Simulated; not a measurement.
# Screened interactions in AgBr (Fm-3m), part 2 of 2

Aim: U, U′ and J for the Ag d shell of AgBr (Fm-3m).

Non-magnetic PBE, then constrained RPA, plane waves, PAW.

So far. Step 2 (PBE bands and orbital weights): The gap is indirect, with the least direct gap 1.94 eV higher.

The database entry behind the starting cell differs from later determinations by our own check (about 0.6 % short of the room-temperature cell), so it need not match the best structure at ambient conditions.

## (3) Constrained RPA: Ag d + anion p, bands v8 to v1, 6×6×6 mesh, medium accuracy

Constrained RPA screens the interaction with every transition except those inside the target bands, which a later many-body model would treat itself.

This step: constrained RPA on PBE, plane waves, PAW.

The input, input.yaml:

```yaml
crystal:
  lattice:
    - [0.0, -2.87015, -2.87015]
    - [2.87015, 0.0, -2.87015]
    - [2.87015, -2.87015, 0.0]
  atoms:
    - { symbol: Ag, position: [0.0, 0.0, 0.0] }
    - { symbol: Br, position: [0.5, 0.5, 0.5] }
kpoints:
  mp_grid: { grid: [12, 12, 12] }
hamiltonian:
  xc: pbe
scf:
  occupations: { method: gaussian, width: 0.08 }
  n_extra_bands: 19
  max_iter: 150
output:
  crpa:
    kmesh: [6, 6, 6]
    target_bands: [v8, v1]
    projections: [{ species: Ag, l: d, shell: 4 }, { species: Br, l: p, shell: 4 }]
  local_orbitals:
    kmesh: [6, 6, 6]
    orbitals: [{ species: Ag, l: d, shell: 4 }, { species: Br, l: p, shell: 4 }]
    window: { bands: [v8, v1] }
    seedname: lo
```

The run is started by

```
dft run input.yaml --threads 4 --pin off --max-ram 9216MiB --backend cpu --events-out ev --progress --plain --runs-dir out
```

Numbers of over 12 decimals in the logs are rounded to 6 here.

Output:

```text
[...]
Crystal: 2 atoms, lattice volume = 47.287 Å³
Basis set: ecut = 420 eV, 941 PW (Γ)
Bands: 32, of which v1, the nominal top of the filled ones, is band 13 counted from 1 (12 counted from 0)
Symmetry: 48 space group operations
[...]
k-points: 72 of 1728
[...]
SCF iter   1: F=—  HF=-10374.347802 eV  |F-HF|=—  |Δ(HF+E_count)|=         —  Δρ=4.07e-4  dr2=5.33e-5  ethr=1.77e-3  ⟨swp⟩=5.9  Hψ=10079  notcnv=0  defer=627
[...]
SCF iter   6: F=-10374.348997 eV  HF=-10374.348997 eV  |F-HF|=1.64e-11  |Δ(HF+E_count)|=   6.59e-9  Δρ=2.59e-6  dr2=2.88e-9  ethr=1.23e-10  ⟨swp⟩=7.8  Hψ=12594  notcnv=0
SCF 1 converged in 6 iterations: F = -10374.348997 eV  dr2 = 2.88e-9
[...]
NSCF: frozen V_eff on 19 k-points
[...]
cRPA screening: q 1/216
cRPA screening: q 2/216
cRPA screening: q 8/216 (q-point 3)
cRPA screening: q 14/216 (q-point 4)
cRPA screening: q 17/216 (q-point 8)
cRPA screening: q 23/216 (q-point 9)
cRPA screening: q 35/216 (q-point 10)
cRPA screening: q 47/216 (q-point 11)
cRPA screening: q 59/216 (q-point 12)
cRPA screening: q 65/216 (q-point 15)
cRPA screening: q 71/216 (q-point 16)
cRPA screening: q 83/216 (q-point 17)
cRPA screening: q 89/216 (q-point 22)
cRPA screening: q 92/216 (q-point 44)
cRPA screening: q 94/216 (q-point 45)
cRPA screening: q 100/216 (q-point 46)
cRPA screening: q 106/216 (q-point 47)
cRPA screening: q 112/216 (q-point 48)
cRPA screening: q 118/216 (q-point 51)
cRPA screening: q 124/216 (q-point 52)
cRPA screening: q 136/216 (q-point 53)
cRPA screening: q 148/216 (q-point 54)
cRPA screening: q 160/216 (q-point 58)
cRPA screening: q 166/216 (q-point 59)
cRPA screening: q 178/216 (q-point 60)
cRPA screening: q 184/216 (q-point 65)
cRPA screening: q 190/216 (q-point 87)
cRPA screening: q 192/216 (q-point 88)
cRPA screening: q 198/216 (q-point 89)
cRPA screening: q 204/216 (q-point 94)
cRPA screening: q 210/216 (q-point 95)
cRPA screening: q 216/216 (q-point 130)
SCF converged after 6 iterations
Free energy (F): -10374.348997 eV
[...]
Internal energy: -10374.348997 eV  (E = F + TS)
E sigma→0 (E₀):  -10374.348997 eV
Fermi energy:    8.554248 eV
[...]
--- Band table (eV; the first three rows and the last of 72) ---
  k-point 0: bands = [... 9 lower, 5.4100, 6.2727, 6.2727, 6.2727, 8.8801, 18.1310, 18.1310, 18.1310, ... 15 higher]
  k-point 1: bands = [... 9 lower, 5.4296, 6.0457, 6.5221, 6.5221, 9.3095, 17.3408, 18.0169, 18.0169, ... 15 higher]
  k-point 2: bands = [... 9 lower, 5.4838, 5.8784, 6.9764, 6.9764, 10.1914, 16.2542, 17.3558, 17.3558, ... 15 higher]
  k-point 71: bands = [... 9 lower, 5.8330, 5.9179, 5.9179, 6.6760, 11.9946, 15.3536, 15.8834, 15.8834, ... 15 higher]
--- cRPA (band scheme, projected local orbitals): target bands 6..13 (1-based), 8 Wannier function(s), 6×6×6 mesh, 26 bands' worth read of 31 solved, ecut_chi 136.0 eV, v(q+G=0) probe_charge, pair densities all_electron ---
  bands read: the sum over 26 bands ends inside a degenerate multiplet in 21 slots, whose members it reads at an even weight; the widest, k=0: bands 25 to 27 (counted from 1) at 2/3 each
  χ-basis size per q: N_G = 164..174
  window electrons = 16.0000, filled by tetrahedron_uncorrected; constrained ε̄⁻¹(q = 0, 0) head = 0.166172; min gauge Gram eig = 0.7054
  Kanamori averages over each shell's own Wannier functions (sites counted from 0, functions from 1):
  Each shell's averages of U are screened by what lies outside the whole window alone: parameters of one model of all the shells.
    Site 0, 4D, 5 of 5 d orbitals (Wannier functions 1, 2, 3, 4, 5; wannier90's mr 1, 2, 3, 4, 5):
      screened: U = 5.8756 eV, U' = 4.7818 eV, J = 0.5465 eV
      screened, to within: U = 1.7e-2 eV, U' = 1.7e-2 eV, J = 7.7e-4 eV
      bare: V = 18.6751 eV, V' = 17.2497 eV, J = 0.7115 eV
    Site 1, 4P, 3 of 3 p orbitals (Wannier functions 6, 7, 8; wannier90's mr 1, 2, 3):
      screened: U = 3.3862 eV, U' = 2.5353 eV, J = 0.3822 eV
      screened, to within: U = 3.6e-3 eV, U' = 3.6e-3 eV, J = 5.8e-4 eV
      bare: V = 11.4806 eV, V' = 10.1358 eV, J = 0.5964 eV
  Hermiticity witness max|P − P†| over intra, direct and exchange elements: 7.11e-15 eV (screened), 3.55e-15 eV (bare)
  Reality witness max|Im| over intra, direct and exchange elements: 9.58e-10 eV (screened), 1.36e-13 eV (bare)
```

It took 8.7 min on 4 threads of Arm Neoverse V2, shared host; peak memory 0.61 GiB.

Numbers from this step:

| Property | Result |
| --- | --- |
| U | 5.876 eV |
| U prime (inter-orbital) | 4.782 eV |
| J | 0.5465 eV |
| bare V | 18.68 eV |
| bare J | 0.7115 eV |
| stated bound on U | 0.01691 eV |
| U over bare V | 0.3146 |
| electrons in the window | 16 |
| head of the constrained inverse dielectric matrix | 0.1662 |
| least eigenvalue of the projection's overlap | 0.7054 |
| target functions | 8 |
| bands in the sums | 26 |
| r.m.s. miss of the model bands | 0.005033 eV |
| width of the target bands | 5.273 eV |
| weight of the projected orbitals in the window | 0.9705 |

On the Ag d shell, screening brings the on-site interaction from 18.7 eV down to U = 5.88 eV.

Kanamori averages over each shell's functions. Crpa shells, by row:

```
site  element  shell  orbitals  U (eV)  U' (eV)  J (eV)  bare V (eV)  bare V' (eV)  bare J (eV)  bound on U (eV)
   1       Ag     4D         5   5.876    4.782  0.5465        18.68         17.25       0.7115          0.01691
   2       Br     4P         3   3.386    2.535  0.3822        11.48         10.14       0.5964         0.003593
```

Density-density elements U_iijj, eV. U matrix, by row:

```csv
orbital,Ag1 dz2,Ag1 dxz,Ag1 dyz,Ag1 dx2-y2,Ag1 dxy,Br2 pz,Br2 px,Br2 py
Ag1 dz2,5.889,4.977,4.977,4.592,4.588,0.469,0.47,0.47
Ag1 dxz,4.977,5.866,4.714,4.718,4.714,0.47,0.47,0.472
Ag1 dyz,4.977,4.714,5.866,4.718,4.714,0.47,0.472,0.47
Ag1 dx2-y2,4.592,4.718,4.718,5.889,5.106,0.47,0.469,0.469
Ag1 dxy,4.588,4.714,4.714,5.106,5.866,0.472,0.47,0.47
Br2 pz,0.469,0.47,0.47,0.47,0.472,3.386,2.535,2.535
Br2 px,0.47,0.47,0.472,0.469,0.47,2.535,3.386,2.535
Br2 py,0.47,0.472,0.47,0.469,0.47,2.535,2.535,3.386
```

Exchange elements U_ijji, eV. J matrix, by row:

```
   orbital  Ag1 dz2  Ag1 dxz  Ag1 dyz  Ag1 dx2-y2  Ag1 dxy  Br2 pz  Br2 px  Br2 py
   Ag1 dz2        -     0.45     0.45       0.649    0.644       0       0       0
   Ag1 dxz     0.45        -    0.576        0.58    0.576       0       0       0
   Ag1 dyz     0.45    0.576        -        0.58    0.576       0       0       0
Ag1 dx2-y2    0.649     0.58     0.58           -    0.385       0       0       0
   Ag1 dxy    0.644    0.576    0.576       0.385        -       0       0       0
    Br2 pz        0        0        0           0        0       -   0.382   0.382
    Br2 px        0        0        0           0        0   0.382       -   0.382
    Br2 py        0        0        0           0        0   0.382   0.382       -
```

Projected local orbitals of the target window. The electronic bands at the labelled points (eV, zero at the Fermi level; # counts the bands kept):

```
    point     #5     #6     #7     #8
        Γ  -3.14  -2.28  -2.28  -2.28
  halfway  -3.07  -2.20  -2.20  -2.03
        X  -2.98  -2.73  -2.73  -2.63
  halfway  -2.75  -2.69  -2.48  -2.33
        U  -2.78  -2.57  -2.36  -1.55
jump to K  -2.78  -2.57  -2.36  -1.55
  halfway  -2.91  -2.41  -2.13  -0.56
        Γ  -3.14  -2.28  -2.28  -2.28
  halfway  -2.99  -2.66  -1.11  -1.11
        L  -2.84  -2.50  -0.35  -0.35
  halfway  -2.83  -2.55  -1.55  -0.95
        W  -2.72  -2.63  -2.63  -1.90
  halfway  -2.73  -2.73  -2.68  -2.11
        X  -2.98  -2.73  -2.73  -2.63
```

The same for Kohn-Sham, solved directly:

| point | #5 | #6 | #7 | #8 |
| --- | --- | --- | --- | --- |
| Γ | -3.14 | -2.28 | -2.28 | -2.28 |
| X | -2.98 | -2.73 | -2.73 | -2.63 |
| U | -2.78 | -2.56 | -2.37 | -1.55 |
| K | -2.78 | -2.56 | -2.37 | -1.55 |
| Γ | -3.14 | -2.28 | -2.28 | -2.28 |
| L | -2.84 | -2.50 | -0.35 | -0.35 |
| W | -2.72 | -2.64 | -2.64 | -1.88 |
| X | -2.98 | -2.73 | -2.73 | -2.63 |

The first set of electronic bands as a text plot (rows in eV):

```
   -0.5 |                    ****              *****
   -0.7 |                   *                 *    ***
   -0.9 |                        *           *      * *
   -1.1 |                  *                *          *
   -1.3 |                         **       *         *  *
   -1.6 |                 *                           *
   -1.8 |                *          *     *            * *
   -2.0 |  ******       *            *   *                ****
   -2.2 |*********           ************               *     *
   -2.4 |        ****  ***************  *      *******   *     *
   -2.7 |         *********              ******       ***********
   -2.9 |             *  *********           *************   ****
   -3.1 |******************     *************                  **
   -3.3 | *************             **  **                      *
   -3.5 |             *          ****    *                     **
   -3.8 |  *           *        *         *                   *
   -4.0 |              ***     *  **       **               ***
   -4.2 |   *           * * ***  *         * *           *** *
   -4.4 |                *********          * *** ******** ***
   -4.6 |    **     ***** *                      **      ***  ***
   -4.9 |      *****       *    *            *          *
   -5.1 |                   ****                       *
   -5.3 |                                     *      **
   -5.5 |                                      ******
         Γ           X  U|K            Γ         L        W     X
```

Onsite levels, by row:

```
   orbital  level less Fermi level (eV)
   Ag1 dz2                       -2.853
   Ag1 dxz                       -2.954
   Ag1 dyz                       -2.954
Ag1 dx2-y2                       -2.853
   Ag1 dxy                       -2.954
    Br2 pz                        -3.35
    Br2 px                        -3.35
    Br2 py                        -3.35
```

Largest distinct elements between sites. Hoppings, by row:

```
      from          to     cell  distance (Å)   t (eV)
   Ag1 dz2      Br2 pz  -1 -1 0          2.87   0.7471
    Br2 py  Ag1 dx2-y2    1 0 1          2.87   -0.647
   Ag1 dz2      Br2 px  0 -1 -1          2.87   0.3735
   Ag1 dxz      Br2 pz  0 -1 -1          2.87   0.2931
    Br2 py      Br2 pz   0 -1 1         4.059  -0.2759
    Br2 py      Br2 py   0 -1 1         4.059   0.1463
   Ag1 dxy     Ag1 dxy   -1 1 0         4.059  -0.0683
Ag1 dx2-y2  Ag1 dx2-y2   -1 1 0         4.059   -0.043
    Br2 py      Br2 py  -1 -1 1          5.74  -0.0419
    Br2 px      Br2 px   0 -1 1         4.059  -0.0388
   Ag1 dz2     Ag1 dz2    1 0 0         4.059  -0.0318
   Ag1 dz2      Br2 py  -1 -2 1         6.418  -0.0294
```

## (4) What came out

| Item | Value |
| --- | --- |
| Ag d + anion p | U 5.88 eV, U′ 4.78 eV, J 0.55 eV, bare V 18.7 eV |
| method | constrained RPA on non-magnetic PBE, 6×6×6 mesh, static |

**Reading.** For Ag d + anion p, screening cuts the on-site interaction from 18.68 eV to 5.88 eV (31 %), while J goes only from 0.71 eV to 0.55 eV: the monopole is screened far more than the multipoles. U − 2J differs from U′ by +0.001 eV, so the Kanamori relation holds well. The window Ag d + anion p is full, so it holds no transition to leave out and its U is the fully screened RPA value. The parent state is non-magnetic and the interaction static (zero frequency); U depends on the window and the orbitals, so it belongs to this model alone. A window that holds the anion p bands defines a model with explicit ligands; its U belongs to that model and is not the U of DFT+U.

[Paths, hosts, dates, memory and timing lines, banners, echoed tables and standing remarks are left out of the program output.]

[Logs are printed without paths, hosts, clocks, repeated set-up lines and the standing remarks that a program may print on its own settings, such as how far it seeks lower states.]

[Runs of the session that timed out or met a known fault of the program may be left out.]

[Hosts, paths, dates, database ids (printed as entryN), source tags and the programs' standing remarks are cut or masked in the printed files.]
